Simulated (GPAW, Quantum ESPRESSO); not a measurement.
# Be (Im-3m): the Be K absorption edge, part 4 of 4

Aim: the Be K edge of Be (Im-3m) by two routes, a Lanczos recursion (XSpectra) and a sum over empty bands (GPAW), to see which features are robust.

Quantum ESPRESSO 7.5 and GPAW 26.7.0; core-hole supercells, plane-wave PAW LDA.

So far. Step 10 (Ground state of the crystal (GPAW)): The mesh shows no gap, so the system is treated as a metal and the core electron is put at the Fermi level (neutral cell). Step 11 (Spectrum without a core hole, Be atom 1 (GPAW)): Main maxima below 24 eV (height): 1.4 eV (0.71), 4.9 eV (0.88), 6.4 eV (0.92), 11.7 eV (1.36) and 15.6 eV (1.80). 

This is not the structure that Be takes at ambient pressure and room temperature (hexagonal, No. 194); it is a model or a phase of other conditions.

## Step 13: Spectrum with XCH, Be atom 1 (GPAW)

Level of this step: X-ray absorption from dipole matrix elements to empty bands, plane-wave PAW LDA (GPAW).

The holes are 5.5 Å apart. The excited electron is kept in the cell, where it fills the lowest empty states and screens the hole. After the field has converged, empty bands are computed with the density fixed and the dipole matrix elements are summed.

File xas.py:

```python
import numpy as np
from ase import Atoms
from ase.parallel import parprint, paropen
from gpaw import GPAW, PW, FermiDirac, Mixer, MixerDif, setup_paths
from gpaw.test import gen
setup_paths.insert(0, '.')
gen('Be', name='fch1s', xcname='LDA', corehole=(1, 0, 1), write_xml=True)
from gpaw.mpi import world
world.barrier()

atoms = Atoms('Be15',
    cell=[[3.75936285, -1.25312095, -3.75936285],
     [3.75936285, -3.75936285, 1.25312095],
     [-3.75936285, -1.25312095, -3.75936285]],
    scaled_positions=[[0, 0, 0],
     [0.26666667, 0.2, 0.13333333],
     [0.53333333, 0.4, 0.26666667],
     [0.13333333, 0.6, 0.06666667],
     [0.8, 0.6, 0.4],
     [0.66666667, 0, 0.33333333],
     [0.06666667, 0.8, 0.53333333],
     [0.4, 0.8, 0.2],
     [0.93333333, 0.2, 0.46666667],
     [0.2, 0.4, 0.6],
     [0.46666667, 0.6, 0.73333333],
     [0.33333333, 0, 0.66666667],
     [0.73333333, 0.8, 0.86666667],
     [0.6, 0.2, 0.8],
     [0.86666667, 0.4, 0.93333333]],
    pbc=True)
atoms.calc = calc = GPAW(legacy_gpaw=True, mode=PW(500), xc='LDA', setups={0: 'fch1s'},
    kpts={'size': (6, 6, 6), 'gamma': True}, occupations=FermiDirac(0.1),
    charge=-1, mixer=Mixer(0.1, 5, 50), maxiter=150,
    convergence={'density': 0.0001}, txt='scf.txt')
energy = atoms.get_potential_energy() + calc.get_reference_energy()
ef = calc.get_fermi_level()
out = dict(energy=energy, fermi=ef, forces=atoms.get_forces().tolist())
parprint(f'all-electron energy {energy:.4f} eV, Fermi level {ef:.4f} eV')
ev = np.array([[calc.get_eigenvalues(k, s) for k in range(len(calc.get_ibz_k_points()))] for s in range(calc.get_number_of_spins())])
out['homo'], out['lumo'], out['counts'] = ev[ev < ef].max(), ev[ev > ef].min(), sorted(set((ev < ef).sum((0, 2)).tolist()))
out['filled'] = (ev[:, 0] < ef).sum(1).tolist()

from ase.units import Ha
from gpaw.xas import dipole_matrix_elements
nb = int(calc.get_number_of_electrons() / 2) + 73
top, nb = nb, nb + 8 + nb // 12
nscf = calc.fixed_density(kpts={'size': (8, 8, 8), 'gamma': True}, nbands=nb,
    convergence={'bands': top, 'eigenstates': 1e-5}, maxiter=60, txt='nscf.txt')
cell = atoms.cell.array
ops = [cell.T @ U.T @ np.linalg.inv(cell.T) for U in nscf.wfs.kd.symmetry.op_scc]
E = np.arange(-6, 34, 0.1)
fwhm = np.interp(E, [4, 25], [0.9, 3.5])
Y, X, zero, highest = 0, 0, 1e9, 1e9
for spin in range(nscf.get_number_of_spins()):
    wfs = nscf.wfs
    A = dipole_matrix_elements(wfs.setups[0])
    eps = np.zeros((wfs.kd.nibzkpts, nb))
    d = np.zeros((3, A.shape[1], wfs.kd.nibzkpts, nb), complex)
    for kpt in wfs.kpt_u:
        if kpt.s == spin and 0 in kpt.P_ani:
            eps[kpt.k] = kpt.eps_n * Ha
            d[:, :, kpt.k] = (kpt.weight * wfs.nspins / 2) ** 0.5 * np.inner(A, kpt.P_ani[0])
    world.sum(eps)
    world.sum(d)
    T = np.einsum('amkn,bmkn->abkn', d, d.conj()).real
    T = sum(np.einsum('ai,ijkn,bj->abkn', R, T, R) for R in ops) / len(ops)
    empty = eps > ef
    zero, highest = min(zero, eps[empty].min()), min(highest, eps[:, top - 1].min())
    lines = [(eps, T, empty)] if spin == 0 else lines + [(eps, T, empty)]
for eps, T, empty in lines:
    f = np.einsum('aakn->akn', T).reshape(3, -1)
    x = eps.ravel() - zero
    w = np.interp(x, E, fwhm) / 2.35482
    g = np.exp(-0.5 * ((E[:, None] - x) / w) ** 2) / (w * (2 * np.pi) ** 0.5)
    Y = Y + (f * empty.ravel()) @ g.T
    X = X + (f * ~empty.ravel()) @ g.T
out.update(E=E.round(2).tolist(), xas=Y.tolist(), xes=X.tolist(), zero=zero, valid=highest - zero, nk=len(eps), nb=nb)
for i in range(0, len(E), 10):
    parprint(f'{E[i]:7.2f}', *(f'{v:10.3e}' for v in Y[:, i]))
import json
with paropen('out.json', 'w') as f:
    json.dump(out, f)
```

Launch:

```sh
OMP_NUM_THREADS=1 mpirun -n 4 gpaw python xas.py
```

Numbers of over 12 decimals in the logs are rounded to 6 here.

Log:

```text
Input parameters:
  charge: -1
  convergence: {density: 0.0001}
  kpts: {gamma: True,
         size: (6, 6, 6)}
  maxiter: 150
  mixer: {backend: pulay,
          beta: 0.1,
          method: separate,
          nmaxold: 5,
          weight: 50}
  mode: {ecut: 500.0,
         name: pw}
  occupations: {fixmagmom: False,
                name: fermi-dirac,
                width: 0.1}
  setups: {0: fch1s}

Initialize ...

[... PAW data sets ...]

Reference energy: -5771.095916  # eV

Spin-paired calculation

[... convergence settings ...]
Symmetries present (total): 8
  [... symmetry matrices ...]

216 k-points: 6 x 6 x 6 Monkhorst-Pack grid + [1/12,1/12,1/12]
36 k-points in the irreducible part of the Brillouin zone
       k-points in crystal coordinates                weights
   0:     0.00000000    0.00000000    0.00000000          1/216
   1:     0.16666667    0.00000000    0.16666667          4/216
   2:     0.16666667    0.16666667   -0.16666667          2/216
   3:     0.16666667    0.16666667    0.00000000          8/216
   4:     0.16666667    0.16666667    0.16666667          4/216
   5:     0.33333333   -0.16666667   -0.33333333          4/216
   6:     0.33333333   -0.16666667   -0.16666667          8/216
   7:     0.33333333   -0.16666667    0.33333333          4/216
   8:     0.33333333    0.00000000   -0.33333333          8/216
   9:     0.33333333    0.00000000    0.16666667          8/216
          ...
  35:     0.50000000    0.50000000    0.50000000          1/216

Wave functions: Plane wave expansion
  Cutoff energy: 500.000 eV
  Number of coefficients (min, max): 2972, 3018
  Pulay-stress correction: 0.000000 eV/Ang^3 (de/decut=0.000000)
  Using FFTW library
  Wavefunction extrapolation:
    Improved wavefunction reuse through dual PAW basis

Occupation numbers: Fermi-Dirac:
  width: 0.1000  # eV

Eigensolver
   Davidson(niter=2)

Densities:
  Coarse grid: 30*30*30 grid
  Fine grid: 60*60*60 grid
  Total Charge: 0.000000

Density mixing:
  Method: separate
  Backend: pulay
  Linear mixing parameter: 0.1
  old densities: 5
  Width of damping distribution: 1.1
  Damping of long wavelength oscillations: 50

[... Hamiltonian set-up ...]
Number of atoms: 15
Number of atomic orbitals: 60
Number of bands in calculation: 23
Number of valence electrons: 31
Bands to converge: occupied

... initialized

Initializing position-dependent things.

Density initialized from atomic densities
Creating initial wave functions:
  23 bands from LCAO basis set

              Be

                BeBe

              Be    Be
          BeBe  BeBe

              Be    Be
            Be    Be

              BeBe

Atomic positions and initial magnetic moments

Positions:
   0 Be     0.000000    0.000000    0.000000    ( 0.0000,  0.0000,  0.0000)
   1 Be     1.253121   -1.253121   -1.253121    ( 0.0000,  0.0000,  0.0000)
   2 Be     2.506242   -2.506242   -2.506242    ( 0.0000,  0.0000,  0.0000)
   3 Be     2.506242   -2.506242   -0.000000    ( 0.0000,  0.0000,  0.0000)
   4 Be     3.759363   -3.759363   -3.759363    ( 0.0000,  0.0000,  0.0000)
   5 Be     1.253121   -1.253121   -3.759363    ( 0.0000,  0.0000,  0.0000)
   6 Be     1.253121   -3.759363   -1.253121    ( 0.0000,  0.0000,  0.0000)
[...]
12 Be     2.506242   -5.012484   -5.012484    ( 0.0000,  0.0000,  0.0000)
  13 Be     0.000000   -2.506242   -5.012484    ( 0.0000,  0.0000,  0.0000)
  14 Be     1.253121   -3.759363   -6.265605    ( 0.0000,  0.0000,  0.0000)

Unit cell:
           periodic     x           y           z      points  spacing
  1. axis:    yes    3.759363   -1.253121   -3.759363    30     0.1498
  2. axis:    yes    3.759363   -3.759363    1.253121    30     0.1321
  3. axis:    yes   -3.759363   -1.253121   -3.759363    30     0.1498

  Lengths:   5.462228   5.462228   5.462228
  Angles:  118.273714  86.983039  61.726286

Effective grid spacing dv^(1/3) = 0.1635

iter:   1   -75.620140
iter:   2   -73.837376   -1.33  -0.93
iter:   3   -72.728368   -1.09  -1.10
iter:   4   -72.847748   -2.50  -1.66
iter:   5   -72.910087   -3.14  -1.89
iter:   6   -72.913755   -3.14  -2.53
iter:   7   -72.908341c  -3.50  -2.35
iter:   8   -72.908349c  -4.41  -3.06
iter:   9   -72.908313c  -5.29  -3.30
iter:  10   -72.908292c  -5.97  -3.37
iter:  11   -72.908300c  -6.10  -3.81
iter:  12   -72.908304c  -7.15  -4.05c
iter:  13   -72.908295c  -6.85  -3.94
iter:  14   -72.908293c  -7.30  -4.20c
iter:  15   -72.908293c  -7.95c -4.34c

Converged after 15 iterations.

Dipole moment: (0.000000, -0.000000, -0.000000) |e|*Ang

Energy contributions relative to reference atoms: (reference = -5771.095916)

Kinetic:        +55.672714
Potential:      -29.325315
External:        +0.000000
XC:             -98.321588
Entropy (-ST):   -0.136784
Local:           -0.865712
SIC:             +0.000000
--------------------------
Free energy:    -72.976685
Extrapolated:   -72.908293

Showing only first 2 kpts
 Kpt  Band  Eigenvalues  Occupancy
  0    13      3.84755    2.00000
  0    14      4.00986    2.00000
  0    15     11.20308    0.00000
  0    16     11.20308    0.00000

  1    13      4.14826    2.00000
  1    14      5.04814    2.00000
  1    15      9.55603    0.00001
[...]
Fermi level: 8.36306

No gap
No difference between direct/indirect transitions

Forces in eV/Ang:
  0 Be    0.00000   -0.00000    0.00000
  1 Be   -0.27447    0.35706    0.10130
  2 Be    0.27447    0.10130   -0.35706
  3 Be    0.27447   -0.10130    0.35706
  4 Be   -0.00000   -0.22878   -0.01119
  5 Be   -0.21753   -0.00000   -0.00000
  6 Be   -0.27447   -0.35706   -0.10130
[...]
12 Be    0.27447   -0.35706   -0.10130
 13 Be    0.00000   -0.01119    0.22878
 14 Be   -0.27447    0.10130   -0.35706
Scalar-relativistic atomic LDA calculation for Be (Beryllium, Z=4)
Core hole in 1s state (1s occupation: 1.0)
300 radial gridpoints.
|------------------------------------------------|
|------------------------------------------------|
[... the atom generator's iteration count ...]

Energy contributions:
-------------------------
Kinetic:       +9.701966
XC:            -1.472815
Potential:    -18.021290
-------------------------
Total:         -9.792139

state      eigenvalue         ekin         rmax
-----------------------------------------------
1s^1.0 :    -5.492520     7.494738        0.256
2s^2.0 :    -0.657310     1.103614        1.598
2p^0.0 :    -0.520184     1.009887        1.393
-----------------------------------------------
(units: Bohr and Hartree)

Generating PAW setup
Kinetic energy of the core from tauc = 7.496378
Cutoffs:
rc(s)=1.500
rc(p)=1.500
rc(d)=1.500
rc(vbar)=1.350
rc(comp)=1.500
rc(nct)=1.500

Kinetic energy of the core states: 7.494738
Charge: 1.0
Core electrons: 1.0
Valence electrons: 2.0
Pseudo-core charge: 0.042972
Shape function alpha=4.444
Pseudo-electron charge 2.094167
state    eigenvalue         norm
--------------------------------
2s(2) :    -0.657310     1.025597
*s    :     0.342690
2p(0) :    -0.520184     0.946535
*p    :     0.479816
*d    :     0.000000
--------------------------------

Diagonalizing with gridspacing h=0.050

state   all-electron     PAW
-------------------------------
2s:      -0.657310    -0.657497
2p:      -0.520184    -0.520683
*d:                   -0.085123
*f:                   -0.016603
-------------------------------
all-electron energy -5844.0042 eV, Fermi level 8.3631 eV
[...]
31.00  5.060e-04  5.007e-04  5.007e-04
  32.00  4.862e-04  4.700e-04  4.700e-04
  33.00  4.671e-04  4.441e-04  4.441e-04
```

The Be K spectrum, Be atom 1, excited-electron core hole (neutral cell) (energy from the lowest empty level; intensity scaled to a mean of 1 over the first 20 eV):

```tsv
E (eV)	intensity
-2.00	0.00
-1.25	0.00
-0.50	0.09
0.25	0.83
1.00	1.08
1.75	1.02
2.50	1.01
3.25	1.19
4.00	1.37
4.75	1.36
5.50	1.16
6.25	1.12
7.00	1.14
7.75	1.19
8.50	1.25
9.25	1.40
10.00	1.53
10.75	1.50
11.50	1.28
12.25	1.08
13.00	1.02
13.75	1.01
14.50	0.97
15.25	0.87
16.00	0.72
16.75	0.56
17.50	0.41
18.25	0.29
19.00	0.20
19.75	0.17
20.50	0.17
21.25	0.20
22.00	0.25
22.75	0.31
23.50	0.39
24.25	0.48
25.00	0.55
25.75	0.60
```

Main maxima below 24 eV (height): 0.8 eV (1.08), 4.4 eV (1.38) and 10.3 eV (1.54). 

The total-energy difference is 115.17 eV. With the free-atom term of -4.44 eV for this edge, the photon energy is 110.73 eV.

## Step 14: The two programs side by side

The line shapes differ (Lorentzian half width 0.4 eV up to 4 eV, rising linearly to 1.75 eV at 25 eV (not a setting of the program: the run's 0.4 eV curve was folded afterwards with a further Lorentzian above 4 eV), against Gaussian full width 0.9 eV up to 4 eV, rising linearly to 3.5 eV at 25 eV), so both get a further Gaussian of 1.5 eV full width before they are compared; the Lorentzian tails remain.

```tsv
E (eV)	XSpectra	GPAW
-2.00	0.09	0.00
-1.25	0.16	0.05
-0.50	0.36	0.27
0.25	0.68	0.69
1.00	0.92	0.97
1.75	1.01	1.03
2.50	1.08	1.07
3.25	1.20	1.19
4.00	1.31	1.31
4.75	1.31	1.30
5.50	1.23	1.20
6.25	1.18	1.14
7.00	1.19	1.15
7.75	1.22	1.20
8.50	1.27	1.28
9.25	1.34	1.39
10.00	1.38	1.48
10.75	1.34	1.44
11.50	1.23	1.29
12.25	1.11	1.12
13.00	1.04	1.04
13.75	0.98	1.00
14.50	0.92	0.95
15.25	0.83	0.85
16.00	0.72	0.72
16.75	0.61	0.56
17.50	0.50	0.42
18.25	0.41	0.30
19.00	0.36	0.22
19.75	0.33	0.18
20.50	0.33	0.18
21.25	0.35	0.21
22.00	0.39	0.26
22.75	0.43	0.32
23.50	0.49	0.39
24.25	0.54	0.47
25.00	0.59	0.54
25.75	0.61	0.58
```

```tsv
	XSpectra	GPAW
k mesh of the spectrum	8×8×8	8×8×8
cutoff (eV)	544	500
highest intensity below 16 eV after the common broadening, eV (height)	10.0 (1.38)	10.2 (1.48)
zero, corrected photon energy (eV)	110.7	110.7
core time, hole field and spectrum	21 min	–
```

## Step 15: What the core hole does

XSpectra's curves. Both curves are counted from their own zero, so only the shift of weight within the empty states shows.

```tsv
E (eV)	no hole	XCH
-2.0	0.03	0.06
-1.0	0.06	0.13
0.0	0.21	0.56
1.0	0.50	0.94
2.0	0.51	0.96
3.0	0.55	1.10
4.0	0.66	1.26
5.0	0.66	1.25
6.0	0.83	1.14
7.0	0.91	1.14
8.0	0.82	1.21
9.0	0.88	1.33
10.0	1.10	1.51
11.0	1.13	1.51
12.0	1.43	1.12
13.0	1.34	1.07
14.0	1.27	1.06
15.0	1.87	0.98
16.0	2.06	0.77
17.0	1.65	0.56
18.0	0.95	0.37
19.0	0.54	0.22
20.0	0.40	0.22
21.0	0.34	0.25
22.0	0.36	0.33
23.0	0.44	0.41
24.0	0.49	0.55
25.0	0.68	0.83
26.0	0.94	0.80
27.0	1.00	0.66
28.0	0.81	0.64
29.0	0.90	0.61
30.0	0.85	0.57
31.0	0.82	0.56
32.0	0.78	0.53
```

With each curve scaled to its own mean, the area from −2 to 6 eV with the hole is 6.8 against 3.6, and the centre of weight from −1 to 20 eV moves by -2.8 eV: the hole pulls the absorber's empty states down.

## Step 16: Outcome

```
absorber and edge                                     : Be K, atom 1 of the ground-state input (counted from 1)
surroundings                                          : 8 Be at 2.17 Å and 6 Be at 2.51 Å (cube and octahedron, as in bcc, site symmetry m-3m)
highest intensity below 16 eV (XSpectra, narrow line) : 10.6 eV above the zero, height 1.56
photon energy of the zero, with the added terms       : 110.7 eV (raw 115.1 eV; LDA puts this hole about 2 eV below PBE, itself good to a few eV)
```

In words: The two programs agree closely: 5 % r.m.s. remains over the first 14 eV after a relative shift of 0.0 eV, and their photon-energy zeros differ by 0.1 eV. In XSpectra the Be K edge of atom 1, with 8 Be at 2.17 Å and 6 Be at 2.51 Å (cube and octahedron, as in bcc, site symmetry m-3m), has its highest intensity of the first 16 eV at 10.6 eV above the zero, near 121 eV in photon energy (LDA puts this hole about 2 eV below PBE, itself good to a few eV), 1.6 times the mean level of the first 20 eV (Lorentzian half width 0.4 eV). In XSpectra: With each curve scaled to its own mean, the area from −2 to 6 eV with the hole is 6.8 against 3.6, and the centre of weight from −1 to 20 eV moves by -2.8 eV: the hole pulls the absorber's empty states down. In GPAW: With each curve scaled to its own mean, the area from −2 to 6 eV with the hole is 7.0 against 4.0, and the centre of weight from −1 to 20 eV moves by -2.5 eV: the hole pulls the absorber's empty states down. 3 further runs of this session are left out of this account as redundant. The holes are only 5.5 Å apart, so the shape is probably not converged with cell size; no larger cell was run here. The structure is a computed Materials Project entry and may be a hypothetical form.

[Banner, clock and machine lines of the logs are left out without a mark of their own.]

[Logs are printed without paths, hosts, clocks, repeated set-up lines and the standing remarks that a program may print on its own settings, such as how far it seeks lower states.]

[Hosts, paths, dates, database ids (printed as entryN), source tags and the programs' standing remarks are cut or masked in the printed files.]

[Lists of maxima count a maximum above −3 eV only where it reaches 4 % of the highest in the window and stands out from its surroundings by 2 % of it (1.5 % where it reaches 55 %); shoulders and weaker maxima are passed over, and of the rest the first, up to two pre-edge ones and the few strongest are named.]
